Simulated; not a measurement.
An input for the program (SrZrS3 (Pnma)):

```yaml
crystal:
  lattice:
    - [8.504, 0.0, 0.0]
    - [0.0, 3.82, 0.0]
    - [0.0, 0.0, 13.917]
  atoms:
    - { symbol: Sr, position: [0.0639569383, 0.25, 0.1809669861] }
    - { symbol: Sr, position: [0.9360430617, 0.75, 0.8190330139] }
    - { symbol: Sr, position: [0.5639569383, 0.25, 0.3190330139] }
    - { symbol: Sr, position: [0.4360430617, 0.75, 0.6809669861] }
    - { symbol: Zr, position: [0.6733195468, 0.75, 0.0554089213] }
    - { symbol: Zr, position: [0.1733195468, 0.75, 0.4445910787] }
    - { symbol: Zr, position: [0.8266804532, 0.25, 0.5554089213] }
    - { symbol: Zr, position: [0.3266804532, 0.25, 0.9445910787] }
    - { symbol: S, position: [0.6626736242, 0.75, 0.4842720432] }
    - { symbol: S, position: [0.2073510717, 0.25, 0.7845789962] }
    - { symbol: S, position: [0.4866046753, 0.25, 0.1053468256] }
    - { symbol: S, position: [0.9866046753, 0.25, 0.3946531744] }
    - { symbol: S, position: [0.3373263758, 0.25, 0.5157279568] }
    - { symbol: S, position: [0.0133953247, 0.75, 0.6053468256] }
    - { symbol: S, position: [0.1626736242, 0.75, 0.0157279568] }
    - { symbol: S, position: [0.7073510717, 0.25, 0.7154210038] }
    - { symbol: S, position: [0.2926489283, 0.75, 0.2845789962] }
    - { symbol: S, position: [0.7926489283, 0.75, 0.2154210038] }
    - { symbol: S, position: [0.8373263758, 0.25, 0.9842720432] }
    - { symbol: S, position: [0.5133953247, 0.75, 0.8946531744] }
kpoints:
  mp_grid: { grid: [2, 4, 2] }
hamiltonian:
  xc: lda
scf:
  occupations: { method: fixed }
gw:
  n_empty_bands: 627
  ecut_chi: 72
  qp_bands: [v2, c2]
  qp_kpoints: band_edges
  screening: { model: contour_deformation }
```

```sh
dft run input.yaml --threads 32 --pin off --max-ram 129024MiB --backend cuda --events-out ev --progress --plain --runs-dir out --devices 1 --max-vram 157GiB  # rebuilt from the run's record
```

Question: Estimate wall time and host memory on 1 × NVIDIA GB200 with 32 threads of Arm Neoverse V2, shared host.

It took 18 s; on shared hardware allow 9.1 s to 36 s. Peak host memory was 3.8 GiB. The sizes that set the cost: 8843 plane waves a state, 12 irreducible k points, 707 bands summed, 641 plane waves in the screening and 8 SCF cycles.

The screening grows as filled bands × empty bands × pairs of k points, times the square of the screening basis for the matrix.

[Paths, hosts, dates, memory and timing lines, banners, echoed tables and standing remarks are left out of the program output.]

[Logs are printed without paths, hosts, clocks, repeated set-up lines and the standing remarks that a program may print on its own settings, such as how far it seeks lower states.]

[Runs of the session that timed out or met a known fault of the program may be left out.]

[Cells called generated may have been cut or substituted from an entry of the Crystallography Open Database or the Materials Project.]

[Hosts, paths, dates, database ids (printed as entryN), source tags and the programs' standing remarks are cut or masked in the printed files.]
